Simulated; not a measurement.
# Charge state +2 of V_Se in ZnSe (F-43m), part 2 of 2

How does the lattice of ZnSe (F-43m) respond to V_Se at charge +2, and which states lie at the filling edge? The model is a cell of 36 host atoms with 1 Se taken out.

Plane-wave PAW DFT, r2SCAN; relaxation and single points of a defect supercell at fixed charge in a uniform background.

So far: Starting point; Relaxing the atoms, r2SCAN.

## 3. Levels and charges at this geometry

Level of this step: plane-wave PAW DFT, r2SCAN; single point of a charged defect supercell on the structure relaxed with r2SCAN; PAW set soft_1.

Defect states can disperse in a cell of this size, so the energy is taken again at a 2×2×2 shifted mesh, on the relaxed structure. This run also reports how far each state near the gap is spread.

The sampling is now a 2×2×2 shifted mesh.

Contents of qp2.point/input.yaml:

```yaml
crystal:
  checkpoint: "../qp2.relax.run"
  host: checkpoint
total_charge: 2
basis:
  ecutwfc: 500
  xc_grid: 2
hamiltonian:
  xc: r2scan
  pseudopotentials: { kind: paw, paw: { folder: soft_1 } }
kpoints:
  mp_grid: { grid: [2, 2, 2], shift: [0.5, 0.5, 0.5] }
scf:
  occupations: { method: fermi_dirac, width: 0.01 }
  max_iter: 60
output:
  forces: true
  eigenvalues: true
  charged_corrections:
    epsilon: 7.48
    static_epsilon: 10.54
    defect_position: [0.625, 0.416667, 0.416667]
  eigenstates: { localisation: true }
  populations: true
  band_densities: [{ bands: [v1, v1] }, { bands: [c1, c1] }]
  write_density: true
  write_potential: true
  volumetric_format: npy
  elf: true
checkpoint:
  read: "../qp2.relax.run"
  write: "../qp2.point.run"
  compress: false
  write_wavefunctions: false
  write_every: 100000
```

Started as:

```console
> dft run input.yaml --threads 8 --pin off --max-ram 15073MiB --backend cpu --events-out ev --progress --plain --runs-dir out
```

Numbers of over 12 decimals in the logs are rounded to 6 here.

The log of the run:

```text
[...]
crystal.checkpoint: the structure is that of <dir>, a `relax` run, at its step 7: its result, under r2scan at a charge of 2 e; 35 atoms read, 0 with a starting moment; crystal.structure_sha256 for this input is
[...]
Crystal: 35 atoms, lattice volume = 818.061 Å³
Basis set: ecut = 500 eV, 20687 PW (Γ), exchange–correlation on 120×180×180 points (8 copies of the dense FFT grid, shifted against one another)
Bands: 292, of which v1, the nominal top of the filled ones, is band 243 counted from 1 (242 counted from 0)
Symmetry: 1 space group operations
[...]
k-points: 4 of 8 (time reversal used)
[...]
Stability of the state it starts from, as read at its close in the unpolarized treatment: not read negative (Ritz values of 1 − χ₀K, real part plus size of imaginary part, from 1.0 to 1.1, by its mixing steps under no symmetry)
[...]
SCF iter   8: F=-153031.838775 eV  HF=-153031.838775 eV  |F-HF|=4.86e-8  |Δ(HF+E_count)|=   5.28e-7  Δρ=2.11e-6  dr2=6.04e-8  dr2_τ=4.71e-10  ethr=2.06e-11  ⟨swp⟩=11.0  Hψ=9753  notcnv=0
SCF 1 converged in 8 iterations: F = -153031.838775 eV  dr2 = 6.04e-8
[...]
SCF converged after 8 iterations
Free energy (F): -153031.838775 eV
[...]
Internal energy: -153031.838775 eV  (E = F + TS)
E sigma→0 (E₀):  -153031.838775 eV
Fermi energy:    6.945576 eV
[...]
--- Forces (eV/Å), atoms counted from 1 ---
  atom   1  Zn     0.01922505     0.00586783     0.00666511
  atom   2  Se    -0.02364657     0.00453124     0.00362324
  [... 6 atoms left out ...]
  atom   9  Zn     0.00635089    -0.01871457    -0.02083464
  atom  10  Se     0.01866197     0.02749421     0.02792571
  [... 5 atoms left out ...]
  atom  16  Se    -0.00392016    -0.05074139    -0.03607694
  [... 5 atoms left out ...]
  atom  22  Se    -0.00256699    -0.01748265    -0.05894963
  [... 1 atom left out ...]
  atom  24  Se    -0.05911000    -0.01013609    -0.02319866
  [... 1 atom left out ...]
  atom  26  Se    -0.00196695    -0.05563620    -0.02070147
  atom  27  Zn     0.02822543     0.00670338     0.01153242
  atom  28  Zn     0.01885572     0.00692259     0.02014027
  [... 2 atoms left out ...]
  atom  31  Se    -0.05671864    -0.02014149    -0.01091195
  atom  32  Zn     0.01479432     0.01729165     0.00822529
  [... 3 atoms left out ...]
  max |Σ_I F_I| component: 1.81e-4 eV/Å
--- Charged-cell corrections in eV (Makov–Payne, q = +2.000 e, ε = 7.480 of the electrons, 10.540 with the ions) ---
[...]
E_corr1          = +1.154461  (monopole, q²α_M/2εL)
  F Makov-Payne    = n/a  (the rows are of the electrons' constant alone; dft place-levels tells what screens the charge)
[...]
--- Band table (eV) ---
[...]
[... further k-points left out ...]
--- Löwdin populations: 35 sites ---
  site symbol       q [e]
     0     Zn     10.6933
     1     Se     17.0764
  [... 6 atoms left out ...]
     8     Zn     10.7467
     9     Se     17.0516
  [... 5 atoms left out ...]
    15     Se     17.0671
  [... 5 atoms left out ...]
    21     Se     17.0656
  [... 1 atom left out ...]
    23     Se     17.0677
  [... 1 atom left out ...]
    25     Se     17.0656
    26     Zn     10.7459
    27     Zn     10.7376
  [... 2 atoms left out ...]
    30     Se     17.0677
    31     Zn     10.7376
  [... 3 atoms left out ...]
  spilling = 0.006432 (of n_electrons = 486.000000)
--- Band densities, each state counted as filled ---
  window                                       electrons  max residual (eV)  cut levels
  bands: [v1, v1]                               2.000000             3.3e-9           0
  bands: [c1, c1]                               2.000000             2.4e-4           0
```

The job ended after 55 s (8 threads of Arm Neoverse V2, shared host; peak memory 5.5 GiB; 7.1 min of CPU time).

The column dr2 measures how far the density is from self-consistency, as an energy; F and HF (Harris–Foulkes) agree once it is small.

Under r2SCAN at a 2×2×2 shifted mesh the largest force component on this structure is 0.06 eV/Å.

From eigenstates.tsv, first k-point; energies on the run's zero. The participation number counts the atoms that a state is spread over, of 35; bands count from 0.

| spin | band | energy (eV) | occupation | participation | largest share on | share |
| --- | --- | --- | --- | --- | --- | --- |
| both | 237 | 5.005 | 2.00 | 24.6 | Se12 | 0.08 |
| both | 238 | 5.110 | 2.00 | 24.0 | Se6 | 0.07 |
| both | 239 | 5.134 | 2.00 | 21.2 | Se2 | 0.09 |
| both | 240 | 5.288 | 2.00 | 24.1 | Se2 | 0.06 |
| both | 241 | 5.581 | 2.00 | 24.5 | Se6 | 0.07 |
| both | 242 | 5.721 | 2.00 | 23.7 | Se6 | 0.08 |
| both | 243 | 8.170 | 0.00 | 17.4 | Zn27 | 0.14 |
| both | 244 | 8.686 | 0.00 | 18.1 | Zn27 | 0.14 |
| both | 245 | 9.342 | 0.00 | 25.5 | Zn9 | 0.10 |
| both | 246 | 9.489 | 0.00 | 22.8 | Zn9 | 0.13 |
| both | 247 | 9.554 | 0.00 | 23.4 | Zn28 | 0.09 |

Under r2SCAN at the first k-point of a 2×2×2 shifted mesh, the highest filled state is spread over 24 of 35 atoms, and the lowest empty one, 2.45 eV above it, is spread over 17 of 35 atoms.

Löwdin populations of the atoms near the centre, and their excess over far atoms of the same element, which can also hold differences between inequivalent host sites (the log counts sites from 0):

| atom | distance from the centre (Å) | electrons | excess |
| --- | --- | --- | --- |
| Zn27 | 2.98 | 10.746 | 0.049 |
| Zn9 | 2.99 | 10.747 | 0.050 |
| Zn32 | 3.03 | 10.738 | 0.041 |
| Zn28 | 3.03 | 10.738 | 0.041 |
| Se10 | 3.98 | 17.052 | -0.023 |
| Se26 | 4.01 | 17.066 | -0.009 |
| Se22 | 4.01 | 17.066 | -0.009 |
| Se31 | 4.01 | 17.068 | -0.007 |

Smooth density of the highest filled band in the bc plane at fractional x = 0.625, through the centre, with atoms of Se within 0.45 Å of it.

Ten even steps from '0' (-0.64 × 1e-2 Å⁻³) to '9' (1.87 × 1e-2 Å⁻³), each cell a mean:
```
3334554432222223343333333344433233
2222333322222222222223333222222222
3332222222233222222223444322222223
5654322223344333222233577643222234
6777543223466544432234688875422234
6612664322357404653223586038643234
5753565332335524885323468548953323
3567665433223344675333345788864333
3334444332222233343333333445543333
3222233322222222222223332223332223
4432222222222222222223344322222233
6764322222222222222223577643222234
6776432222222222222223467764322223
4411433222222222222222343024322223
3554543322222222222222335445432222
2357764322222222222222234577533222
2234443322222222222222223344432222
2222233222222222222222333222222222
4433222222333222222223333322222233
7875332223344333222233455543222235
9988743223466544432223566665322236
8811875322367404653223575047532235
6873797432245524874323467437743223
3578997432223444675333335666643223
```
Columns run along b (12.0 Å), rows up along c (12.0 Å). Atoms in or near the plane, at fractional coordinates: Se at (0.08, 0.08), Se at (0.08, 0.42), Se at (0.08, 0.75), Se at (0.42, 0.08), Se at (0.42, 0.75), Se at (0.75, 0.08), Se at (0.75, 0.42), Se at (0.75, 0.75).

Smooth density of the lowest empty band in the bc plane at fractional x = 0.625, through the centre, with atoms of Se within 0.45 Å of it.

Ten even steps from '0' (-0.50 × 1e-2 Å⁻³) to '9' (3.08 × 1e-2 Å⁻³), each cell a mean:
```
1111111122223333211111111112222222
2111111112223332211111111111122222
2111111111122222211111111111111222
2211111111122332111111111111111122
3322211111234554211111111111111112
2211221111123202311111111112111111
1111221111112211211111111111111111
1112221123322122211111111111111111
1111111234443222111111111111111111
1111111234555432211111111111111111
1111111234455543221111111111111111
1121112234455544322111111111111111
2223212234555554433221222233212222
3301322345666655544332222025322233
3322331357877665555443212225422333
3222331247998765555554321234322233
2211221125899765544555421112111222
2111112222467654433343321111111122
1111111221123333322222211111111111
1111111122211222221111111111111111
1111111111233332111111122222111111
1111111111123202211111122012111111
1111111111122321221111111112211111
1111111112223333211111111123322211
```
Columns run along b (12.0 Å), rows up along c (12.0 Å). Atoms in or near the plane, at fractional coordinates: Se at (0.08, 0.08), Se at (0.08, 0.42), Se at (0.08, 0.75), Se at (0.42, 0.08), Se at (0.42, 0.75), Se at (0.75, 0.08), Se at (0.75, 0.42), Se at (0.75, 0.75).

ELF in the bc plane at fractional x = 0.625, through the centre, with atoms of Se within 0.45 Å of it. It is the smooth field of the valence electrons, not physical close to the nuclei.

Ten even steps from '0' (0.00) to '9' (0.81), each cell a mean:
```
1257887521112478886311113678873211
1112333211111123332111111223332111
4442100012344431000023454420000134
9997520013789986310036899974100258
9878863114798789851037997788620268
9622797322688315885125894138962148
8963599522379744898312698537984124
3799899732236998998311248989994212
1257888742113688887311123678874211
1112345432111235542111111223332111
5543100111000011100024555420000134
9998631000000000000147999974100258
9878975200000000000158997788620268
9622798621000000000147994138962148
8963699742100000000124798547984124
3798899632110000000012358988984211
1247777422111000000111123577763111
1112233222222210000122222223321111
4443100012345653100146654321000134
9998520013689997410157999864100258
9878873113798789851037997788520158
9622797312698315995126994148862148
8963599621379734898312698437983124
3799899621126998998311258989994111
```
Columns run along b (12.0 Å), rows up along c (12.0 Å). Atoms in or near the plane, at fractional coordinates: Se at (0.08, 0.08), Se at (0.08, 0.42), Se at (0.08, 0.75), Se at (0.42, 0.08), Se at (0.42, 0.75), Se at (0.75, 0.08), Se at (0.75, 0.42), Se at (0.75, 0.75).

From the caveats of place-levels on the r2SCAN run of this state at a 2×2×2 shifted mesh, each cut to its opening words:

- charge +2: it parts from the run that its charge is read beside by 2 carriers, of which the mean alone is read, by its potential at epsilon 7.48, taken for that of held [...]

## 4. What came out

```yaml
charge: +2
total_moment: none, the run has no spin polarisation
energy_gained_in_the_first_finished_relaxation_of_this_state_as_set_up: 2.13 eV, from the randomly displaced start
largest_displacement_from_the_ideal_sites: 0.58 Å
atoms_nearest_to_the_centre: Zn 2.98, Zn 2.99, Zn 3.03, Zn 3.03, Se 3.98, Se 4.01, Se 4.01, Se 4.01, Se 4.02, Se 4.02, Se 4.02, Se 4.03, Se 4.03, Se 4.04 Å
correction_by_place_levels_image_charge_and_alignment_r2scan: -0.07 eV
highest_filled_state_at_the_first_k_point: spread over 24 of 35 atoms
lowest_empty_state_at_the_first_k_point: 2.45 eV above it, spread over 17 of 35 atoms
```

At charge +2 the cell relaxes by 2.13 eV from its start (a figure that depends in part on that start) in its first finished relaxation; after the last one (r2SCAN) atoms stand up to 0.58 Å from the ideal sites; at the first k-point the highest filled state is spread over 24 of 35 atoms and the lowest empty one lies 2.45 eV above it. place-levels (r2SCAN) holds charge +2 at 0 μB, and puts (+2/+1) at 1.42 eV (no change of the lowest state) above the valence top, with a gap of 1.87 eV. The energy fell by 2.131 eV from the randomly displaced start; against the sites as typed, Zn28 ends farthest off, by 0.58 Å, once the mean shift is taken out. Against a neutral run at the same places, place-levels reads the difference in charge as narrow (1.06 Å where it is widest against the cell, wide from 1.13 Å); the carrier so read can be that of either run. Limits: the images are only 8.0 Å apart; r2SCAN makes the gap too small and tends to spread out bound carriers.

[Logs are printed without paths, hosts, clocks, repeated set-up lines and the standing remarks that a program may print on its own settings, such as how far it seeks lower states.]

[Hosts, paths, dates, database ids (printed as entryN), source tags and the programs' standing remarks are cut or masked in the printed files.]

[A defect's name tells the site on which it was built; relaxed atoms can leave that site.]

[For some hosts the program warned that the k-mesh of the response run may be too coarse for force constants and the static dielectric constant; such warnings are not shown here.]
